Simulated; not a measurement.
## BaZrO3 (Pm-3m): a band-gap study from PBE to G0W0 at the band limit

The study climbs from cheap functionals to G0W0 on BaZrO3 (Pm-3m) and then asks what each convergence step is worth.

Program: an electronic-structure code. Level of theory: density functionals, hybrids, G0W0, plane waves, PAW. Results are calculated unless marked as measured.

### 1. The starting structure

The structure is cubic, space group Pm-3m (No. 221). The conventional cell has a = 4.191 Å, b = 4.191 Å, c = 4.191 Å, α = 90.00°, β = 90.00°, γ = 90.00°. Nearest to Ba lie 12 O at 2.96 Å. Zr has 6 O at 2.10 Å nearest. Nearest to O lie 2 Zr at 2.10 Å and 4 Ba at 2.96 Å. Farther neighbours and most contacts between anions are not listed.

The cell and positions come from the Crystallography Open Database and are kept as given unless a step says otherwise. Spin-orbit coupling is left out unless a step names it. The default PAW set here is soft_2. Its files were made with PBE.

### 2. PBE bands

Levels along a band path, at the cheap level, show where the edges lie and whether the meshes to come will hold them.

This step: DFT, PBE, plane waves, PAW.

Input file input.yaml:

```yaml
crystal:
  lattice:
    - [4.19134, 0.0, 0.0]
    - [0.0, 4.19134, 0.0]
    - [0.0, 0.0, 4.19134]
  atoms:
    - { symbol: Ba, position: [0.0, 0.0, 0.0] }
    - { symbol: Zr, position: [0.5, 0.5, 0.5] }
    - { symbol: O, position: [0.0, 0.5, 0.5] }
    - { symbol: O, position: [0.5, 0.0, 0.5] }
    - { symbol: O, position: [0.5, 0.5, 0.0] }
kpoints:
  mp_grid: { grid: [6, 6, 6] }
  band_path:
    path:
      - [[0.0, 0.0, 0.0], [0.0, 0.5, 0.0], [0.5, 0.5, 0.0], [0.0, 0.0, 0.0], [0.5, 0.5, 0.5], [0.0, 0.5, 0.0]]
      - [[0.5, 0.5, 0.5], [0.5, 0.5, 0.0]]
    npoints: 10
hamiltonian:
  xc: pbe
scf:
  occupations: { method: fermi_dirac, width: 0.02 }
  n_extra_bands: 5
output:
  forces: true
  stress: true
  eigenvalues: true
  write_density: true
  write_potential: true
  elf: true
  volumetric_format: npy
```

Command:

```
dft run input.yaml --threads 3 --pin off --max-ram 64512MiB --backend cuda --events-out ev --progress --plain --runs-dir out --devices 1 --max-vram 24GiB  # rebuilt from the run's record
```

Numbers of over 12 decimals in the logs are rounded to 6 here.

What it wrote:

```text
scf.n_extra_bands = 5 over 20 filled bands (N_el = 40.0): the run solves 25 bands
GPUs: using 1 of 1 available (devices: 1).
Engine: dft, x86_64-unknown-linux-gnu
Pseudopotentials: kind: paw
Pseudopotential: Ba, paw, valence charge 10, recommended cutoff 420 eV (normal), Ba.paw
Pseudopotential: Zr, paw, valence charge 12, recommended cutoff 420 eV (normal), Zr.paw
Pseudopotential: O, paw, valence charge 6, recommended cutoff 420 eV (normal), O.paw
Functional definition: PBE
  parameter kappa = 0.804
  parameter beta = 0.066725
  exchange = pbe_x(kappa = kappa, mu = beta*pi^2/3)
  correlation = pbe_c(beta = beta)
device memory: the entry about to start is reckoned to put 1.0 GiB on a device that reports 74.8 GiB free (of which the cap on the GPU budget leaves the run 24.0 GiB)
GPU FFT provider: cuFFT
GPU libraries: cuBLAS 13.8.1, cuFFT 12.4.0, cuSOLVER 12.3.2
Crystal: 5 atoms, lattice volume = 73.631 Å³
Basis set: ecut = 420 eV, 1419 PW (Γ), exchange–correlation on 60×60×60 points (8 copies of the dense FFT grid, shifted against one another)
Bands: 25, of which v1, the nominal top of the filled ones, is band 20 counted from 1 (19 counted from 0)
Symmetry: 48 space group operations
Space group: Pm-3m (ITA 221), of the structure as read, at distance tolerance 4.2e-5 Å
k-points: 20 of 216
Non-local potential: Ba, projectors of the file, l = 0: 3, l = 1: 2, l = 2: 2, l = 3: 2
Non-local potential: Zr, projectors of the file, l = 0: 3, l = 1: 2, l = 2: 2, l = 3: 2
Non-local potential: O, projectors of the file, l = 0: 2, l = 1: 2, l = 2: 1
PAW form: soft (Blöchl's): semilocal exchange-correlation on the pseudo side does not see the compensation charge
PAW one-centre angular grid: Ba, 194 points (default); XC on 64 Gauss nodes
PAW one-centre angular grid: Zr, 590 points (default); XC on 64 Gauss nodes
PAW one-centre angular grid: O, 110 points (default); XC on 64 Gauss nodes
Initial density: superposition of atomic densities (neutral atoms: chi_scale 0, normalization atom), corrected by the library's trained network
Initial wavefunctions: pseudopotential atomic-orbital guess
GPU buffer pool allocated for 27000 grid points (all kernels)
GPU transforms: local potential and band sums: pruned to the plane-wave sphere, on 30×30×30
Functional: x = pbe(κ = 0.804, μ = 0.219515), c = pbe(β = 0.066725)
SCF iter   1: F=—  HF=-11844.670458 eV  |F-HF|=—  |Δ(HF+E_count)|=         —  Δρ=8.29e-4  dr2=2.16e-4  ethr=1.77e-3  ⟨swp⟩=8.1  Hψ=2762  notcnv=0
preconditioner: auto → Resta (q_TF=auto, 2.464 Å⁻¹)  ε∞=3.7  [insulator: Δε(μ)=3.227 eV  Ē_g=16.139 eV  σ=0.020 eV  W_gap=1.00  n_scr=18 (ndim 8)  ℏωp=26.7 eV  f_vac=0.000  D(μ)=0.00/eV (n_scr^D=0)  ε∞_Penn≈3.7]
SCF iter   2: F=—  HF=-11844.670646 eV  |F-HF|=—  |Δ(HF+E_count)|=   1.88e-4  Δρ=4.28e-4  dr2=5.68e-5  ethr=5.40e-7  ⟨swp⟩=2.9  Hψ=1146  notcnv=0  defer=11
SCF iter   3: F=—  HF=-11844.670705 eV  |F-HF|=—  |Δ(HF+E_count)|=   5.89e-5  Δρ=3.32e-4  dr2=6.47e-5  ethr=1.42e-7  ⟨swp⟩=2.0  Hψ=785  notcnv=0  defer=13
SCF iter   4: F=—  HF=-11844.670690 eV  |F-HF|=—  |Δ(HF+E_count)|=   1.43e-5  Δρ=6.46e-5  dr2=1.11e-6  ethr=1.42e-7  ⟨swp⟩=2.0  Hψ=752  notcnv=0  defer=13
SCF iter   5: F=—  HF=-11844.670693 eV  |F-HF|=—  |Δ(HF+E_count)|=   2.86e-6  Δρ=1.53e-5  dr2=1.71e-7  ethr=2.78e-9  ⟨swp⟩=2.1  Hψ=843  notcnv=0  defer=12
SCF iter   6: F=-11844.670693 eV  HF=-11844.670693 eV  |F-HF|=1.29e-8  |Δ(HF+E_count)|=   4.31e-9  Δρ=4.49e-6  dr2=1.71e-8  ethr=2.50e-10  ⟨swp⟩=12.3  Hψ=3865  notcnv=0
SCF 1 converged in 6 iterations: F = -11844.670693 eV  dr2 = 1.71e-8
[...]
device memory: the entry about to start is reckoned to put 1.6 GiB on a device that reports 75.8 GiB free (of which the cap on the GPU budget leaves the run 24.0 GiB)
NSCF: frozen V_eff on 62 k-points, pencils in batches of 32, up to order 112
SCF converged after 6 iterations
Free energy (F): -11844.670693 eV
Harris-Foulkes:  -11844.670693 eV  (|F-HF|=1.29e-8)
Internal energy: -11844.670693 eV  (E = F + TS)
E sigma→0 (E₀):  -11844.670693 eV
Fermi energy:    11.459224 eV
--- Per-component energies (eV) ---
  E_band       = -90.945251
  E_kinetic    = 1034.034132
  E_local      = -1940.231053  (includes V_loc(G=0)·N_el)
  E_nonlocal   = 275.969233
  E_hartree    = 688.075098
  E_xc         = -556.324576
  E_vxc        = -615.812793  (∫ρ·V_xc dr)
  E_paw        = -8652.423901  (= ΣΔE_a)
  E_vpaw       = -221.058487  (= ΣTr[D̂ρ^β])
  E_aug_tail   = 0.007365  (compensation charges beyond the density's cutoff)
  E_ewald      = -2693.776990
  E_smearing   = -0.000000  (= −TS)
  E_closure    = -0.000000  (closes the sum)
  Σ components = -11844.670693   (vs F -11844.670693, Δ=0.00e0)
--- Forces (eV/Å), atoms counted from 1 ---
  atom   1  Ba    -0.00000000     0.00000000     0.00000000
  atom   2  Zr     0.00000000     0.00000000     0.00000000
  atom   3  O     -0.00000000     0.00000000     0.00000000
  atom   4  O      0.00000000     0.00000000     0.00000000
  atom   5  O     -0.00000000     0.00000000    -0.00000000
  max |Σ_I F_I| component: 1.11e-26 eV/Å
--- Stress (GPa, compression-positive) ---
        4.049005       0.000000       0.000000
        0.000000       4.049005       0.000000
        0.000000       0.000000       4.049005
  P = ⅓ Tr σ = 4.0490 GPa (40.490 kbar)
--- Band table (eV; the first three rows and the last of 20) ---
  k-point 0: bands = [... 16 lower, 8.8319, 9.6342, 9.6342, 9.6342, 13.0704, 13.0704, 13.0704, 14.5806, ... 1 higher]
  k-point 1: bands = [... 16 lower, 8.6510, 8.9891, 9.5481, 9.5481, 13.1518, 13.6670, 13.6670, 14.9943, ... 1 higher]
  k-point 2: bands = [... 16 lower, 8.3048, 8.3345, 9.4411, 9.4411, 13.3338, 14.8665, 14.8665, 15.8603, ... 1 higher]
  k-point 19: bands = [... 16 lower, 7.3381, 9.8301, 9.8301, 9.8301, 15.9005, 15.9005, 15.9005, 16.8293, ... 1 higher]
```

Wall time 5.4 s (1 × NVIDIA H100 80GB HBM3 (shared by 3 runs) with 3 threads of AMD EPYC 7R13 (Zen 3), shared host); peak memory 1.1 GiB; 3 s of CPU time.

This step gave:

```
pressure             : 4.049 GPa
filled bands         : 20
gap                  : 3.240 eV
valence top at       : R
conduction bottom at : Γ
least direct gap     : 3.436 eV
```

The gap is indirect, with the least direct gap 0.20 eV higher. The pressure of 4 GPa says that this functional would expand the cell; it is kept.

Electronic bands along the path, in eV, zero at the top of the highest nominally filled band:

```tsv
point	band 17	band 18	band 19	band 20	band 21	band 22	band 23	band 24
Γ	-1.00	-0.20	-0.20	-0.20	3.24	3.24	3.24	4.75
halfway	-1.34	-1.25	-0.34	-0.34	3.41	4.42	4.42	5.59
X	-1.72	-1.64	-0.43	-0.43	3.61	5.72	5.72	6.52
halfway	-1.28	-1.08	-0.65	-0.44	4.66	5.71	5.91	7.19
M	-0.90	-0.90	-0.77	-0.05	5.71	5.71	6.52	6.58
halfway	-1.37	-0.97	-0.55	-0.50	4.49	4.57	4.86	6.44
Γ	-1.00	-0.20	-0.20	-0.20	3.24	3.24	3.24	4.75
halfway	-2.02	-0.69	-0.69	-0.53	5.01	5.01	5.27	7.05
R	-2.49	0.00	0.00	0.00	6.07	6.07	6.07	7.00
halfway	-1.96	-0.81	-0.53	-0.43	5.28	5.94	6.07	7.26
X	-1.72	-1.64	-0.43	-0.43	3.61	5.72	5.72	6.52
jump to R	-2.49	0.00	0.00	0.00	6.07	6.07	6.07	7.00
halfway	-2.30	-0.48	-0.48	-0.02	6.04	6.04	6.36	6.80
M	-0.90	-0.90	-0.77	-0.05	5.71	5.71	6.52	6.58
```

Valence density in the ac plane at fractional y = 0.500, with atoms of Zr and O within 0.2 Å of it. It is the smooth field of the valence electrons, not physical close to the nuclei.

Values in e/Å³, 14 rows by 14 columns, each cell a mean:
```
0.0 0.0 0.1 0.2 0.6 1.7 4.7 5.7 3.5 1.3 0.3 0.1 0.1 0.0
0.0 0.1 0.1 0.1 0.4 0.9 2.2 2.7 1.7 0.7 0.2 0.1 0.1 0.1
0.1 0.1 0.1 0.1 0.2 0.4 0.7 0.8 0.6 0.3 0.2 0.1 0.1 0.1
0.4 0.3 0.2 0.1 0.2 0.4 0.7 0.9 0.6 0.3 0.2 0.2 0.2 0.3
1.6 1.2 0.5 0.3 0.5 1.2 2.4 2.7 1.9 0.9 0.3 0.3 0.7 1.3
4.4 3.0 1.1 0.5 0.9 2.4 3.9 4.0 3.5 1.9 0.6 0.6 1.7 3.5
7.0 5.0 1.6 0.7 1.4 3.2 3.8 3.3 4.0 2.7 0.9 0.8 2.7 5.7
5.9 4.1 1.3 0.6 1.2 2.8 4.0 3.8 3.9 2.4 0.7 0.7 2.2 4.7
2.2 1.5 0.6 0.4 0.6 1.5 2.8 3.2 2.4 1.2 0.4 0.4 0.9 1.7
0.7 0.5 0.3 0.2 0.3 0.6 1.2 1.4 0.9 0.5 0.2 0.2 0.4 0.6
0.2 0.1 0.1 0.1 0.2 0.4 0.6 0.7 0.5 0.3 0.1 0.1 0.1 0.2
0.1 0.1 0.1 0.1 0.3 0.6 1.3 1.6 1.1 0.5 0.2 0.1 0.1 0.1
0.0 0.0 0.1 0.1 0.5 1.5 4.1 5.0 3.0 1.2 0.3 0.1 0.1 0.0
0.0 0.0 0.1 0.2 0.7 2.2 5.9 7.0 4.4 1.6 0.4 0.1 0.0 0.0
```
Columns run along a (4.2 Å), rows up along c (4.2 Å). Atoms in or near the plane, at fractional coordinates: Zr at (0.50, 0.50), O at (0.00, 0.50), O at (0.50, 0.00).

ELF in the ac plane at fractional y = 0.500, with atoms of Zr and O within 0.2 Å of it. It is the smooth field of the valence electrons, not physical close to the nuclei.

Ten even steps from '0' (0.01) to '9' (0.81), each cell a mean:
```
00048987997300
00027999995100
32102455531013
76310134210157
99722699851399
89834987982599
48946941794597
69935964893598
99723799961499
98511356420278
43101234321024
10015799873100
00038998996200
00149964897300
```
Columns run along a (4.2 Å), rows up along c (4.2 Å). Atoms in or near the plane, at fractional coordinates: Zr at (0.50, 0.50), O at (0.00, 0.50), O at (0.50, 0.00).

### 3. LDA

A second semilocal functional shows how much of the gap hangs on that choice alone.

This step: DFT, LDA, plane waves, PAW.

input.yaml, the sections that differ from step 2:

```yaml
kpoints:
  mp_grid: { grid: [6, 6, 6] }
  band_path:
    path: [[0.0, 0.0, 0.0], [0.0, 0.5, 0.0], [0.5, 0.5, 0.0], [0.5, 0.5, 0.5]]
    npoints: 1
hamiltonian:
  xc: lda
scf:
  occupations: { method: fixed }
  n_extra_bands: 5
# crystal, output: as in step 2
```

What it wrote:

```text
[...]
GPUs: using 1 of 1 available (devices: 1).
[...]
GPU FFT provider: cuFFT
GPU libraries: cuBLAS 13.8.1, cuFFT 12.4.0, cuSOLVER 12.3.2
Crystal: 5 atoms, lattice volume = 73.631 Å³
Basis set: ecut = 420 eV, 1419 PW (Γ)
Bands: 25, of which v1, the nominal top of the filled ones, is band 20 counted from 1 (19 counted from 0)
Symmetry: 48 space group operations
[...]
k-point 0: bands = [... 16 lower, 8.4284, 9.2519, 9.2519, 9.2519, 12.5747, 12.5747, 12.5747, 14.0678, ... 1 higher]
  k-point 1: bands = [... 16 lower, 8.2384, 8.5936, 9.1639, 9.1639, 12.6571, 13.1873, 13.1873, 14.4928, ... 1 higher]
  k-point 2: bands = [... 16 lower, 7.8812, 7.9083, 9.0558, 9.0558, 12.8414, 14.4134, 14.4134, 15.3785, ... 1 higher]
  k-point 19: bands = [... 16 lower, 6.9323, 9.4444, 9.4444, 9.4444, 15.4556, 15.4556, 15.4556, 16.4141, ... 1 higher]
[key lines of the parts left out:]
SCF converged after 6 iterations
Free energy (F): -11532.352759 eV
Fermi energy:    9.444419 eV
P = ⅓ Tr σ = -5.1748 GPa (-51.748 kbar)
```

Run time: 2.5 s. Hardware: 1 × NVIDIA H100 80GB HBM3 (shared by 3 runs) with 3 threads; peak memory 1 GiB; 2.8 s of CPU time.

Numbers from this step:

```
pressure             : -5.175 GPa
gap                  : 3.130 eV
valence top at       : R
conduction bottom at : Γ
least direct gap     : 3.323 eV
```

The gap stands −0.11 eV against PBE.

### 4. PBE+SOC

The many-body steps leave out spin-orbit coupling, so its effect is taken from a two-component run, with twice the bands.

This step: DFT, PBE with spin-orbit coupling, plane waves, PAW.

Edit input.yaml of step 3 so:

```diff
@@ -17,6 +17,9 @@
 hamiltonian:
-  xc: lda
+  xc: pbe
 scf:
   occupations: { method: fixed }
-  n_extra_bands: 5
+  n_extra_bands: 10
+magnetization:
+  noncollinear: true
+  spin_orbit: true
 output:
@@ -25,5 +28 @@
   eigenvalues: true
-  write_density: true
-  write_potential: true
-  elf: true
-  volumetric_format: npy
```

What it wrote:

```text
[...]
GPUs: using 1 of 1 available (devices: 1).
[...]
non-collinear run that drives no moment, with spin-orbit: no starting moment large enough to seed its density (crystal.atoms[].spin), no starting occupations that ask for one, no magnetisation constraint and no magnetic field, so the semilocal B_xc is pinned to zero
[...]
k-point 1: bands = [... 36 lower, 9.5065, 9.5065, 9.5907, 9.5907, 13.1498, 13.1498, 13.6399, 13.6399, ... 6 higher]
  k-point 2: bands = [... 36 lower, 9.3936, 9.3936, 9.4863, 9.4863, 13.3333, 13.3333, 14.8354, 14.8354, ... 6 higher]
  k-point 19: bands = [... 36 lower, 9.8347, 9.8347, 9.8347, 9.8347, 15.8859, 15.8859, 15.8859, 15.8859, ... 6 higher]
[key lines of the parts left out:]
SCF converged after 8 iterations
Magnetization: |M| = 0.0000 μB,  M = (+0.0000, +0.0000, +0.0000) μB
Free energy (F): -11850.289620 eV
Fermi energy:    9.834657 eV
P = ⅓ Tr σ = 4.0446 GPa (40.446 kbar)
```

It took 3.3 s on 1 × NVIDIA H100 80GB HBM3 (shared by 3 runs) with 3 threads; peak memory 1.1 GiB.

This step gave:

```yaml
pressure: 4.045 GPa
gap: 3.210 eV
valence_top_at: R
conduction_bottom_at: Γ
least_direct_gap: 3.369 eV
```

The gap stands −0.03 eV against PBE.

### 5. r2SCAN

r2SCAN sits between gradient functionals and hybrids in what it does to gaps, at little more than semilocal cost.

This step: DFT, r2SCAN, plane waves, PAW.

Edit input.yaml of step 4 so:

```diff
@@ -17,9 +17,6 @@
 hamiltonian:
-  xc: pbe
+  xc: r2scan
 scf:
   occupations: { method: fixed }
-  n_extra_bands: 10
-magnetization:
-  noncollinear: true
-  spin_orbit: true
+  n_extra_bands: 5
 output:
```

What it wrote:

```text
[...]
GPUs: using 1 of 1 available (devices: 1).
[...]
GPU FFT provider: cuFFT
GPU libraries: cuBLAS 13.8.1, cuFFT 12.4.0, cuSOLVER 12.3.2
Crystal: 5 atoms, lattice volume = 73.631 Å³
Basis set: ecut = 500 eV, 1863 PW (Γ), exchange–correlation on 128×128×128 points (64 copies of the dense FFT grid, shifted against one another)
[...]
k-point 0: bands = [... 16 lower, 8.4956, 9.3063, 9.3063, 9.3063, 13.2799, 13.2799, 13.2799, 14.7768, ... 1 higher]
  k-point 1: bands = [... 16 lower, 8.3225, 8.6737, 9.2197, 9.2197, 13.3614, 13.8687, 13.8687, 15.1932, ... 1 higher]
  k-point 2: bands = [... 16 lower, 8.0088, 8.0151, 9.1074, 9.1074, 13.5432, 15.0736, 15.0736, 16.0712, ... 1 higher]
  k-point 19: bands = [... 16 lower, 7.0104, 9.5221, 9.5221, 9.5221, 16.2235, 16.2235, 16.2235, 17.0728, ... 1 higher]
[key lines of the parts left out:]
SCF converged after 7 iterations
Free energy (F): -11875.420073 eV
Fermi energy:    9.522109 eV
P = ⅓ Tr σ = 1.6335 GPa (16.335 kbar)
```

It took 3.7 s on 1 × NVIDIA H100 80GB HBM3 (shared by 3 runs) with 3 threads; peak memory 1.1 GiB.

This step gave:

- pressure: 1.634 GPa
- gap: 3.758 eV
- valence top at: R
- conduction bottom at: Γ
- least direct gap: 3.974 eV

The gap stands +0.52 eV against PBE.

### 6. HSE06

The screened hybrid is the usual rung above semilocal functionals: a quarter of exact exchange, cut off beyond a few ångström.

This step: DFT, HSE06, plane waves, PAW.

Edit input.yaml of step 5 so:

```diff
@@ -12,3 +12,3 @@
 kpoints:
-  mp_grid: { grid: [6, 6, 6] }
+  mp_grid: { grid: [4, 4, 4] }
   band_path:
@@ -17,3 +17,3 @@
 hamiltonian:
-  xc: r2scan
+  xc: hse06
 scf:
```

What it wrote:

```text
[...]
--- Band table (eV; the first three rows and the last of 10) ---
  k-point 0: bands = [... 16 lower, 7.7203, 8.5341, 8.5341, 8.5341, 13.5158, 13.5158, 13.5158, 15.0244, ... 1 higher]
  k-point 1: bands = [... 16 lower, 7.3807, 7.4640, 8.3638, 8.3638, 13.7059, 14.7691, 14.7691, 15.9055, ... 1 higher]
  k-point 2: bands = [... 16 lower, 6.9908, 7.0829, 8.2584, 8.2584, 13.9322, 16.2139, 16.2139, 16.9011, ... 1 higher]
  k-point 9: bands = [... 16 lower, 6.1564, 8.8033, 8.8033, 8.8033, 16.4121, 16.4121, 16.4121, 17.6539, ... 1 higher]
[key lines of the parts left out:]
Free energy (F): -11851.475982 eV
Fermi energy:    8.803349 eV
P = ⅓ Tr σ = 0.1072 GPa (1.072 kbar)
```

Wall time 19 s (1 × NVIDIA H100 80GB HBM3 (shared by 3 runs) with 3 threads); peak memory 2 GiB; 32 s of CPU time.

Numbers from this step:

* gap: 4.712 eV
* valence top at: R
* conduction bottom at: Γ
* least direct gap: 4.982 eV

The gap stands +1.47 eV against PBE.

### 7. PBE0

PBE0 differs from HSE06 by long-range exchange, so the pair shows what that tail is worth.

This step: DFT, PBE0, plane waves, PAW.

Edit input.yaml of step 6 so:

```diff
@@ -17,3 +17,3 @@
 hamiltonian:
-  xc: hse06
+  xc: pbe0
 scf:
@@ -25 +25,5 @@
   eigenvalues: true
+  write_density: true
+  write_potential: true
+  elf: true
+  volumetric_format: npy
```

What it wrote:

```text
[...]
GPUs: using 1 of 1 available (devices: 1).
[...]
GPU FFT provider: cuFFT
GPU libraries: cuBLAS 13.8.1, cuFFT 12.4.0, cuSOLVER 12.3.2
Crystal: 5 atoms, lattice volume = 73.631 Å³
Basis set: ecut = 420 eV, 1419 PW (Γ), exchange–correlation on 60×60×60 points (8 copies of the dense FFT grid, shifted against one another)
[...]
--- Band table (eV; the first three rows and the last of 10) ---
  k-point 0: bands = [... 16 lower, 7.3349, 8.1498, 8.1498, 8.1498, 13.8787, 13.8787, 13.8787, 15.3741, ... 1 higher]
  k-point 1: bands = [... 16 lower, 6.9826, 7.0633, 7.9770, 7.9770, 14.0706, 15.1467, 15.1467, 16.2668, ... 1 higher]
  k-point 2: bands = [... 16 lower, 6.5871, 6.6735, 7.8704, 7.8704, 14.2992, 16.6069, 16.6069, 17.2745, ... 1 higher]
  k-point 9: bands = [... 16 lower, 5.7536, 8.4123, 8.4123, 8.4123, 16.7739, 16.7739, 16.7739, 18.0543, ... 1 higher]
[key lines of the parts left out:]
Free energy (F): -11850.449028 eV
Fermi energy:    8.412323 eV
P = ⅓ Tr σ = 0.0978 GPa (0.978 kbar)
```

The job ended after 17 s (1 × NVIDIA H100 80GB HBM3 (shared by 3 runs) with 3 threads; peak memory 2 GiB; 29 s of CPU time).

Numbers from this step:

| Property | Result |
| --- | --- |
| gap | 5.466 eV |
| valence top at | R |
| conduction bottom at | Γ |
| least direct gap | 5.729 eV |

The gap stands +2.23 eV against PBE.

(Continued in part 2 of 3.)

[Paths, hosts, dates, memory and timing lines, banners, echoed tables and standing remarks are left out of the program output.]

[Logs are printed without paths, hosts, clocks, repeated set-up lines and the standing remarks that a program may print on its own settings, such as how far it seeks lower states.]

[Runs of the session that timed out or met a known fault of the program may be left out.]

[Cells called generated may have been cut or substituted from an entry of the Crystallography Open Database or the Materials Project.]

[Hosts, paths, dates, database ids (printed as entryN), source tags and the programs' standing remarks are cut or masked in the printed files.]
